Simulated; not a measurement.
# Bilayer HgIBr: surface electronic structure

Wanted: the bands by layer, the work function or ionisation potential, and valence spectra of bilayer HgIBr.

Program: an electronic-structure code. Level of theory: DFT, PBEsol, plane-wave PAW, default files, scalar-relativistic, in the first sound run; inputs show where later runs differ. Results are calculated unless marked as measured.

Most raw output is cut from this account.

## (1) Set-up

The structure is orthorhombic, space group Cmc2_1 (No. 36). Conventional cell: a = 5.036 Å, b = 7.126 Å, c = 13.226 Å, α = 90.00°, β = 90.00°, γ = 90.00°. Hg has 1 Br at 2.49 Å and 1 I at 2.64 Å nearest. I has 1 Hg at 2.64 Å nearest. Br has 1 Hg at 2.49 Å nearest. Farther neighbours and most contacts between anions are not listed.

## (2) The crystal that the slab is cut from

The crystal itself, as given and without relaxation, is the reference for what the surface changes.

The input, input.yaml:

```yaml
crystal:
  lattice:
    - [2.5180209688, -3.5630538295, 0.0]
    - [2.5180209688, 3.5630538295, 0.0]
    - [0.0, 0.0, 13.22607505]
  atoms:
    - { symbol: Hg, position: [0.82972436, 0.17027564, 0.99878171] }
    - { symbol: Hg, position: [0.17027564, 0.82972436, 0.49878171] }
    - { symbol: I, position: [0.89450345, 0.10549655, 0.36604035] }
    - { symbol: I, position: [0.10549655, 0.89450345, 0.86604035] }
    - { symbol: Br, position: [0.56817029, 0.43182971, 0.12317894] }
    - { symbol: Br, position: [0.43182971, 0.56817029, 0.62317894] }
kpoints:
  mp_grid: { grid: [6, 6, 2] }
scf:
  occupations: { method: fermi_dirac, width: 0.02 }
  n_extra_bands: 4
hamiltonian:
  xc: pbesol
  pseudopotentials: { kind: paw }
output:
  forces: true
  stress: true
```

Started as:

```sh
$ dft run input.yaml --threads 4 --pin off --max-ram 12288MiB --backend cpu --events-out ev --progress --plain --runs-dir out
```

Run time: 15 s. Hardware: 4 threads of Intel Xeon Platinum 8259CL at 2.50GHz (Skylake/Cascade Lake), shared host; peak memory 0.89 GiB; 35 s of CPU time.

This step gave:

```
free energy         : -47675.6136 eV
Fermi energy        : 4.606 eV
gap by band count   : 2.193 eV
symmetry operations : 4
pressure            : -0.9380 GPa
```

The largest force, 0.20 eV/Å, shows that the atoms would still move at this level, mesh and basis.

## (3) Relaxing the atoms

System of this step: HgIBr. The cell holds 6 atoms: 2 I, 2 Hg and 2 Br. Cell: a = 4.363 Å, b = 4.363 Å, c = 25.014 Å, α = 90.0°, β = 90.0°, γ = 70.5°. It derives from HgIBr. How the cell was made: sheets cut from a layered crystal; 2 sheets. Regions: L1, 1 atom (1 I); L2, 1 atom (1 Hg); L3, 1 atom (1 Br); rest, 3 atoms (1 I, 1 Hg and 1 Br). Vacuum lies along c.

The cut or typed positions aren't at rest, and spectra shift with geometry, so the relaxation comes first. A dipole correction cancels the field between unlike faces. A dispersion term is on, which sets the spacing of the sheets.

The input, input.yaml:

```yaml
crystal:
  lattice:
    - [4.363001512, 0.0, 0.0]
    - [1.456548428, 4.112693627, 0.0]
    - [0.0, 0.0, 25.0139718146]
  atoms:
    - { symbol: I, position: [0.89450345, 0.89450345, 0.700167568] }
    - { symbol: Hg, position: [0.17027564, 0.17027564, 0.629980906] }
    - { symbol: Br, position: [0.43182971, 0.43182971, 0.564206182] }
    - { symbol: I, position: [0.10549655, 0.10549655, 0.435793818] }
    - { symbol: Hg, position: [0.82972436, 0.82972436, 0.365607156] }
    - { symbol: Br, position: [0.56817029, 0.56817029, 0.299832432] }
kpoints:
  mp_grid: { grid: [6, 6, 1] }
scf:
  occupations: { method: fermi_dirac, width: 0.02 }
  n_extra_bands: 8
hamiltonian:
  xc: pbesol
  pseudopotentials: { kind: paw }
  dispersion: d3bj
output:
  forces: true
  write_potential: true
  volumetric_format: []
efield:
  axis: 3
  dipole_correction: true
relax:
  f_tol: 0.03
  max_steps: 45
```

Elapsed: 54 s, on 4 threads; peak memory 1.2 GiB; 3.3 min of CPU time.

Relaxation path:

| step | energy less that of the first step (eV) | largest force component (eV/Å) |
| --- | --- | --- |
| 1 | 0.0000 | 0.3122 |
| 2 | -0.0472 | 0.1629 |
| 3 | -0.0866 | 0.0793 |
| 4 | -0.0914 | 0.0768 |
| 5 | -0.0869 | 0.1436 |
| 6 | -0.0973 | 0.0195 |

Relaxation step 5 was tried and not accepted.

Forces are held to the 2 operations that the run works with; a distortion that breaks them can't arise in this run.

The atoms that moved most (Å):

| atom | dx | dy | dz | length |
| --- | --- | --- | --- | --- |
| Br6 | -0.097 | -0.069 | 0.534 | 0.547 |
| I1 | -0.053 | -0.038 | -0.541 | 0.545 |
| Hg2 | 0.030 | 0.021 | -0.421 | 0.422 |
| Hg5 | -0.036 | -0.026 | 0.419 | 0.422 |
| Br3 | 0.109 | 0.077 | -0.281 | 0.311 |
| I4 | 0.048 | 0.034 | 0.290 | 0.296 |

The relaxed structure:

```xyz
6
Lattice="4.3630 0.0000 0.0000 1.4565 4.1127 0.0000 0.0000 0.0000 25.0140" Properties=species:S:1:pos:R:3
I     5.1523    3.6411   16.9725
Hg    1.0211    0.7216   15.3376
Br    2.6217    1.8528   13.8316
I     0.6621    0.4679   11.1911
Hg    4.7925    3.3869    9.5646
Br    3.2090    2.2678    8.0341
```

Numbers from this step:

- free energy: -47676.7988 eV
- Fermi energy: -0.04133 eV
- symmetry operations: 2
- gap on the k-mesh: 2.061 eV
- ionisation potential, upper face: 5.897 eV
- upper vacuum level less the lowest empty level (Kohn–Sham affinity): 3.835 eV
- ionisation potential, lower face: 6.998 eV

The relaxation ends 16 meV an atom lower, with a largest force component of 0.020 eV/Å.

## (4) Layer-resolved bands, DOS and potential

This is the main run. States are solved along the surface zone's path and weighed by where they lie along the normal, since photoemission sees the top layers.

The input, input.yaml:

```yaml
crystal:
  lattice:
    - [4.3630015119, 0.0, 0.0]
    - [1.456548428, 4.1126936271, 0.0]
    - [0.0, 0.0, 25.0139718146]
  atoms:
    - { symbol: I, position: [0.885342496, 0.885342496, 0.6785226922] }
    - { symbol: Hg, position: [0.175457365, 0.175457365, 0.6131599513] }
    - { symbol: Br, position: [0.4504980205, 0.4504980205, 0.5529531719] }
    - { symbol: I, position: [0.113765008, 0.113765008, 0.4473945798] }
    - { symbol: Hg, position: [0.8235203689, 0.8235203689, 0.3823715617] }
    - { symbol: Br, position: [0.5514167416, 0.5514167416, 0.321186105] }
kpoints:
  mp_grid: { grid: [6, 6, 1] }
scf:
  occupations: { method: fermi_dirac, width: 0.02 }
  n_extra_bands: 13
hamiltonian:
  xc: pbesol
  pseudopotentials: { kind: paw }
output:
  forces: true
  write_potential: true
  volumetric_format: []
  efg: { contact_densities: true }
  dos:
    projected: true
    de: 0.05
    e_range: [-30, 12]
    method: { smearing: { sigma: 0.12, scheme: gaussian } }
  eigenstates:
    kpoints:
      - [0.5, 0.0, 0.0]
      - [0.45833333, 0.0, 0.0]
      - [0.41666667, 0.0, 0.0]
      - [0.375, 0.0, 0.0]
      - [0.33333333, 0.0, 0.0]
      - [0.29166667, 0.0, 0.0]
      # [... 38 more points ...]
      - [0.05, -0.05, 0.0]
      - [0.025, -0.025, 0.0]
    e_range: [-8.0, 6.0]
    unfold:
      supercell_matrix: [[1, 0, 0], [0, 1, 0], [0, 0, 1]]
      layers:
        axis: 3
        edges: [0.161276, 0.416926, 0.417026, 0.582957, 0.583057, 0.838433]
efield:
  axis: 3
  dipole_correction: true
```

The job ended after 44 s (4 threads; peak memory 1.6 GiB).

Numbers from this step:

* free energy: -47675.5403 eV
* Fermi energy: -0.04150 eV
* zero of energy: valence-band maximum
* share of occupied states in no projected shell: 0.0077 of the occupied states in the window

A(k,E), total over k along the path and E. Zero: valence-band maximum.

Ten even steps from '0' (0.1 eV⁻¹) to '9' (7.1 eV⁻¹), each cell a mean:
```
121232111234322222223333453211
111222333333222111222212334333
222223333322222222210000013443
000011222210000000000000000122
000000000000000000000000000000
111221112122111111111112222111
111111111111111111111111111111
000000011000000000000000000001
000000000000000000000000000000
000000000000000000000000000000
333333343322222111222222222334
555567899975443343333333346789
444456544467765444444456777654
223433222233334444555554433222
333332222223333333333344333222
322000011000122333333321100011
222222222222222222222112222222
222221111112222222222222221111
100000000000000111111111000000
555555444555555666665555555544
999988888899999999999999998888
555556666665555555555555566666
```
Columns: k along the path (Å⁻¹) from 0 to 2.89 (not evenly spaced); rows upwards: E (eV) from -6.65 to 6.14.

A(k,E), top over k along the path and E. Zero: valence-band maximum.

Ten even steps from '_' (0.03 eV⁻¹) to '@' (3.68 eV⁻¹), each cell a mean:
```
::::::..::::........::====--::::::::::::::----::----::::....
______::::........::--::______________..::::::::----........
::::::::..::------::..::::::::::::::::..__________..==------
________..::::::::::..________________________________..::::
____________________________________________________________
____________________________________________________________
::::::::::::........::::::::::........::::::::....::::::....
______________....______________....______________________..
____________________________________________________________
____________________________________________________________
____________________________________________________________
--------====++####**--::......::::::................::==**##
::::::::--==--....::++++++==------------------====++++==::..
____....::..............::::::::::::::::::::::::--::..____..
..::::--::::........::::..::::::::::::::::::::::::::::::....
::::..__________________..::::::::::::::::::::....__________
____________........__________________________________......
::::::::::::........::::::::::::::::::::::::::::::::::::....
________________________________________....________________
......__________________________________..........__________
%%%%%%%%%%%%%%####%%%%%%@@@@@@@@@@@@@@@@@@@@@@%%%%%%%%%%####
############################################################
```
Columns: k along the path (Å⁻¹) from 0 to 2.89 (not evenly spaced); rows upwards: E (eV) from -6.65 to 6.14.

A(k,E), middle over k along the path and E. Zero: valence-band maximum.

Ten even steps from '0' (0.03 eV⁻¹) to '9' (1.86 eV⁻¹), each cell a mean:
```
221121000122221222224333442000
111222222233333333332212344322
333334434432222222210000013443
000012333210000000000000000133
000000000000000000000000000000
222222222222222222222222222222
222222211222222211222221122211
000000011000000011000000000011
000000000000000000000000000000
000000000000000000000000000000
777777899864433333333444456789
445557755787665555554444567775
776789999977765555455557888999
334666555577756666666665656555
556664333345577655556677765433
443100111101234555555543210011
222222222222222222222222222222
222221111112222211222222222111
000000000000000000000000000000
111000000000111111111111000000
222221111122222222222222222111
222222211222222222222222222211
```
Columns: k along the path (Å⁻¹) from 0 to 2.89 (not evenly spaced); rows upwards: E (eV) from -6.65 to 6.14.

A(k,E), bottom over k along the path and E. Zero: valence-band maximum.

Ten even steps from '0' (0.03 eV⁻¹) to '9' (3.72 eV⁻¹), each cell a mean:
```
000121000121000000012112231000
111111222111211111110000013322
111111211210000000000000000121
000000000000000000000000000001
000000000000000000000000000000
222222212222222211222211122221
000000000000000000000000000000
000000000000000000000000000000
000000000000000000000000000000
000000000000000000000000000000
222222222111111111222222221122
344445777765332222222222235677
111232111124443222222234553211
223311111111123333444442111111
221100000001111111111111110000
000000111100000111111000000011
222222111122222222222222222211
000000000000000000000000000000
111000000000000000001111000000
999888888888999999999998888888
777777777787777777777777777777
222223333322211111111122223333
```
Columns: k along the path (Å⁻¹) from 0 to 2.89 (not evenly spaced); rows upwards: E (eV) from -6.65 to 6.14.

Peaks of A(k,E) at the labelled points: for each region the eleven nearest the zero at most, each over 6 % of that point's highest, and the highest may be left out; weight and spread sum the levels within three half widths or 0.3 eV, so near peaks share levels. Peaks of the spectral function, the first 40 of 176 rows:

| point | weight on | E (eV) | A (1/eV) | weight near the peak | rms spread of levels (eV) |
| --- | --- | --- | --- | --- | --- |
| S | total | -2.99 | 3.592 | 1 | 0 |
| S | total | -2.55 | 3.829 | 2 | 0.154 |
| S | total | -2.25 | 3.914 | 1 | 0 |
| S | total | -1.89 | 3.689 | 1 | 0 |
| S | total | -1.23 | 3.878 | 2 | 0.144 |
| S | total | -0.95 | 4.119 | 2 | 0.144 |
| S | total | -0.57 | 6.517 | 2 | 0.028 |
| S | total | -0.19 | 4.456 | 2 | 0.095 |
| S | total | -0.01 | 4.217 | 2 | 0.095 |
| S | total | 2.23 | 3.287 | 1 | 0 |
| S | total | 2.93 | 3.279 | 1 | 0 |
| S | top | -5.75 | 6.186 | 1.887 | 0.014 |
| S | top | -4.21 | 2.411 | 0.739 | 0 |
| S | top | -2.99 | 1.674 | 0.487 | 0 |
| S | top | -2.57 | 1.665 | 0.473 | 0 |
| S | top | -2.27 | 0.627 | 0.592 | 0.124 |
| S | top | -1.91 | 0.514 | 0.118 | 0 |
| S | top | -1.23 | 1.114 | 0.782 | 0.136 |
| S | top | -0.95 | 1.962 | 0.782 | 0.136 |
| S | top | -0.57 | 2.798 | 0.883 | 0.027 |
| S | top | 2.23 | 2.065 | 0.644 | 0 |
| S | top | 4.55 | 2.315 | 0.721 | 0 |
| S | middle | -2.99 | 1.565 | 0.451 | 0 |
| S | middle | -2.55 | 1.418 | 0.789 | 0.154 |
| S | middle | -2.25 | 1.6 | 0.423 | 0 |
| S | middle | -1.91 | 1.185 | 0.307 | 0 |
| S | middle | -1.23 | 2.219 | 0.965 | 0.137 |
| S | middle | -0.95 | 1.421 | 0.965 | 0.137 |
| S | middle | -0.57 | 1.106 | 0.275 | 0.028 |
| S | middle | -0.17 | 2.042 | 1.076 | 0.094 |
| S | middle | -0.01 | 2.327 | 1.076 | 0.094 |
| S | middle | 2.23 | 1.054 | 0.32 | 0 |
| S | middle | 2.93 | 1.081 | 0.33 | 0 |
| S | bottom | -3.63 | 2.209 | 0.672 | 0 |
| S | bottom | -2.55 | 0.758 | 0.619 | 0.136 |
| S | bottom | -2.25 | 1.69 | 0.457 | 0 |
| S | bottom | -1.89 | 1.989 | 0.575 | 0 |
| S | bottom | -1.23 | 0.543 | 0.252 | 0.142 |
| S | bottom | -0.93 | 0.741 | 0.144 | 0 |
| S | bottom | -0.55 | 2.725 | 0.842 | 0.026 |

The DOS has structure finer than the step of the table below, so its rows give means over 1 eV, whole bins alone (the curve runs from -16.1 to 7.93 eV). Peaks (eV: height): total -6.2: 19.4, -5.8: 22.8, -5.2: 15.3, -1.0: 12.0; Hg 5d -6.8: 5.01, -6.2: 17.1, -5.8: 22.2, -5.2: 15.1; Br 4p -2.6: 3.54, -1.9: 3.54, -1.0: 4.81, -0.6: 3.92; I 5p -2.6: 2.76, -1.9: 2.94, -1.0: 6.49, -0.3: 5.59; I 5s -12.0: 6.54, -11.5: 6.67.

* holds the states left over by the projection beside any projected weight of its own. Table of DOS by E, zero at the valence-band maximum; means over each step; 7 of 8 lines; values in states/eV/cell:

| E (eV) | total | Hg 5d | Br 4p | I 5p | I 5s | Hg 6s | Hg 6p* |
| --- | --- | --- | --- | --- | --- | --- | --- |
| -15 | 0.00332 | 7.6e-5 | 1.1e-5 | 1.8e-5 | 3.3e-5 | 2.1e-4 | 0 |
| -14 | 2.79 | 0.0784 | 0.0101 | 0.00907 | 0.0125 | 0.114 | 9.4e-4 |
| -13 | 1.21 | 0.0367 | 0.00469 | 0.00108 | 0.00328 | 0.0431 | 4.2e-4 |
| -12 | 2.96 | 0.0838 | 0.00607 | 0.0149 | 2.72 | 0.0863 | 0.00630 |
| -11 | 1.04 | 0.0327 | 0.00366 | 0.00510 | 0.958 | 0.0231 | 0.00266 |
| -10 | 0 | 0 | 0 | 0 | 0 | 0 | 0 |
| -9 | 0 | 0 | 0 | 0 | 0 | 0 | 0 |
| -8 | 0 | 0 | 0 | 0 | 0 | 0 | 0 |
| -7 | 1.99 | 1.48 | 0.202 | 0.136 | 0.0698 | 0.0277 | 0.0106 |
| -6 | 13.5 | 12.5 | 0.408 | 0.336 | 0.0810 | 0.0452 | 0.0241 |
| -5 | 4.55 | 4.47 | 0.0303 | 0.0404 | 0.00680 | 0.00498 | 0.00243 |
| -4 | 3.21 | 0.455 | 0.630 | 0.680 | 0.0436 | 1.35 | 0.0145 |
| -3 | 3.22 | 0.139 | 1.39 | 1.25 | 0.0255 | 0.334 | 0.0708 |
| -2 | 5.28 | 0.119 | 2.76 | 2.19 | 0.0118 | 0.0363 | 0.151 |
| -1 | 7.82 | 0.286 | 3.86 | 3.49 | 0.0112 | 0.0583 | 0.109 |
| 0 | 4.46 | 0.176 | 1.61 | 2.59 | 8.6e-4 | 0.0583 | 0.0272 |
| 1 | 0 | 0 | 0 | 0 | 0 | 0 | 0 |
| 2 | 1.55 | 0.0419 | 0.330 | 0.409 | 0.0185 | 0.657 | 0.0763 |
| 3 | 2.45 | 0.0635 | 0.534 | 0.634 | 0.0261 | 1.03 | 0.127 |
| 4 | 0.528 | 4.4e-4 | 0.00303 | 0.00552 | 3.3e-4 | 0.00475 | 0.514 |
| 5 | 3.45 | 0.00255 | 0.0313 | 0.0401 | 0.00114 | 0.0232 | 3.35 |
| 6 | 4.29 | 0.00236 | 0.0476 | 0.0485 | 5.8e-4 | 0.0140 | 4.18 |
| 7 | 4.99 | 0.00173 | 0.0205 | 0.0202 | 5.2e-4 | 0.00909 | 4.94 |

This run's widths, added to any smearing of the DOS itself: Gaussian 0.6 eV, Lorentzian 0.1 eV. Table of intensity by binding energy, zero at the valence-band maximum; values in % of the maximum within 13 eV:

| binding energy (eV) | 21.2 eV | 60 eV | 1486.7 eV | 2150 eV | 8047.8 eV |
| --- | --- | --- | --- | --- | --- |
| -1 | 1.11 | 0.0836 | 0.336 | 0.316 | 0.356 |
| 0 | 37.2 | 1.16 | 10.6 | 10.1 | 11.9 |
| 1 | 99.1 | 4.64 | 22.7 | 20.5 | 21.3 |
| 2 | 58.1 | 2.02 | 13.5 | 12.2 | 12.7 |
| 3 | 34.6 | 1.53 | 8.27 | 7.54 | 8.51 |
| 4 | 19.6 | 4.65 | 9.43 | 9.15 | 12.7 |
| 5 | 10.7 | 12.3 | 30.6 | 31.8 | 34.5 |
| 6 | 44.8 | 99.5 | 96.8 | 96.3 | 95.6 |
| 7 | 11.3 | 18.9 | 16.2 | 15.8 | 15.6 |
| 8 | 0.458 | 0.687 | 0.716 | 0.709 | 0.743 |
| 9 | 0.208 | 0.268 | 0.325 | 0.323 | 0.381 |
| 10 | 0.129 | 0.159 | 0.263 | 0.263 | 0.401 |
| 11 | - | 0.336 | 2.45 | 2.53 | 5.97 |
| 12 | - | 3.79 | 13.0 | 12.8 | 27.7 |
| 13 | - | 0.257 | 2.83 | 2.95 | 6.41 |
| 14 | - | 2.15 | 11.7 | 11.6 | 22.5 |
| 15 | - | 0.133 | 0.587 | 0.581 | 1.10 |
| 16 | - | 0.0356 | 0.105 | 0.105 | 0.185 |

Maxima picked by a test of local sharpness, so broad peaks and shoulders can be missing; peaks within 0.45 eV of a curve's cut are left out. Valence peaks, by row:

| photon energy (eV) | binding energy (eV) | height (% of the maximum within 13 eV) | main shell | its share (%) |
| --- | --- | --- | --- | --- |
| 21.2 | 6 | 44.97 | Hg 5d | 82.01 |
| 21.2 | 4.05 | 19.86 | Br 4p | 46.62 |
| 21.2 | 2.45 | 64.19 | Br 4p | 56.41 |
| 21.2 | 0.9497 | 100 | I 5p | 53.99 |
| 60 | 5.95 | 100 | Hg 5d | 99.84 |
| 60 | 4.15 | 5.114 | Hg 5d | 90.84 |
| 60 | 0.9497 | 4.711 | Hg 5d | 55.29 |
| 1487 | 14.15 | 12.58 | Br 4s | 92.03 |
| 1487 | 11.85 | 14.15 | I 5s | 90.4 |
| 1487 | 5.85 | 100 | Hg 5d | 98 |
| 1487 | 4.05 | 9.495 | Hg 5d | 44.61 |
| 1487 | 2.4 | 13.92 | Br 4p | 48.15 |
| 1487 | 0.8997 | 23.02 | I 5p | 49.46 |
| 2150 | 14.15 | 12.41 | Br 4s | 91.98 |
| 2150 | 11.85 | 14.07 | I 5s | 90.34 |
| 2150 | 5.85 | 100 | Hg 5d | 98.13 |
| 2150 | 4.05 | 9.196 | Hg 5d | 45.94 |
| 2150 | 0.8997 | 20.89 | I 5p | 51.12 |
| 8048 | 14.15 | 23.7 | Br 4s | 94.26 |
| 8048 | 13.55 | 20.91 | Br 4s | 93.8 |
| 8048 | 11.8 | 31.22 | I 5s | 93.93 |
| 8048 | 5.85 | 100 | Hg 5d | 97.3 |
| 8048 | 3.95 | 12.81 | Hg 6s | 37.45 |
| 8048 | 0.8997 | 21.89 | I 5p | 61.24 |

From the valence-band maximum. Planar mean, electrostatic potential against z:

| z (Å) | planar mean, electrostatic potential (eV) |
| --- | --- |
| 0 | 6.45 |
| 1 | 6.89 |
| 2 | 7.00 |
| 3 | 7.00 |
| 4 | 7.00 |
| 5 | 7.00 |
| 6 | 6.95 |
| 7 | 5.81 |
| 8 | -3.19 |
| 9 | -1.07 |
| 10 | -2.31 |
| 11 | 0.655 |
| 12 | 2.51 |
| 13 | 3.86 |
| 14 | -3.87 |
| 15 | -3.01 |
| 16 | -1.86 |
| 17 | 0.563 |
| 18 | 3.68 |
| 19 | 5.79 |
| 20 | 5.89 |
| 21 | 5.90 |
| 22 | 5.90 |
| 23 | 5.90 |
| 24 | 6.00 |

Shapes are the site's partial DOS without matrix elements, which overweights lines from ligand s bands. The intensity by emission energy less the core level's binding energy, zero at the valence-band maximum; read off at these points; values in % of the unpolarised maximum:

| emission energy less the core level's binding energy (eV) | Br K-beta valence | Br K-beta valence, E along x | Br K-beta valence, E along y | Br K-beta valence, E along z | Br L3-N1 |
| --- | --- | --- | --- | --- | --- |
| -16.0 | 1.28 | 1.29 | 1.26 | 1.31 | 8.93 |
| -15.0 | 1.55 | 1.56 | 1.49 | 1.60 | 30.0 |
| -14.0 | 1.90 | 1.90 | 1.79 | 1.99 | 99.1 |
| -13.0 | 2.23 | 2.23 | 2.12 | 2.33 | 54.6 |
| -12.0 | 2.67 | 2.68 | 2.56 | 2.78 | 14.4 |
| -11.0 | 3.28 | 3.33 | 3.16 | 3.35 | 6.20 |
| -10.0 | 4.20 | 4.33 | 4.04 | 4.23 | 3.19 |
| -9.0 | 5.79 | 6.07 | 5.51 | 5.80 | 2.12 |
| -8.0 | 8.82 | 9.44 | 8.20 | 8.82 | 1.88 |
| -7.0 | 14.5 | 15.8 | 13.2 | 14.5 | 3.55 |
| -6.0 | 20.4 | 21.7 | 19.0 | 20.4 | 4.13 |
| -5.0 | 26.7 | 28.0 | 25.5 | 26.6 | 1.80 |
| -4.0 | 41.9 | 43.6 | 39.9 | 42.1 | 2.19 |
| -3.0 | 67.1 | 68.9 | 65.7 | 66.6 | 1.55 |
| -2.0 | 92.8 | 93.0 | 96.8 | 88.7 | 0.960 |
| -1.5 | 99.3 | 96.6 | 106 | 95.4 | 0.755 |
| -1.3 | 100.0 | 96.0 | 107 | 96.9 | 0.690 |
| -1.2 | 99.8 | 95.2 | 107 | 97.2 | 0.663 |
| -1.0 | 98.4 | 92.5 | 106 | 96.9 | 0.622 |
| 0.0 | 69.4 | 62.1 | 74.5 | 71.6 | 0.475 |
| 1.0 | 35.2 | 31.5 | 37.6 | 36.4 | 0.292 |

(Part 1 of 3 ends here.)

[Logs are printed without paths, hosts, clocks, repeated set-up lines and the standing remarks that a program may print on its own settings, such as how far it seeks lower states.]

[Hosts, paths, dates, database ids (printed as entryN), source tags and the programs' standing remarks are cut or masked in the printed files.]

[Maps of the electrostatic potential energy from the program leave out the sawtooth potential of an applied field or a dipole correction, so their vacuum need not be flat; work functions include it.]
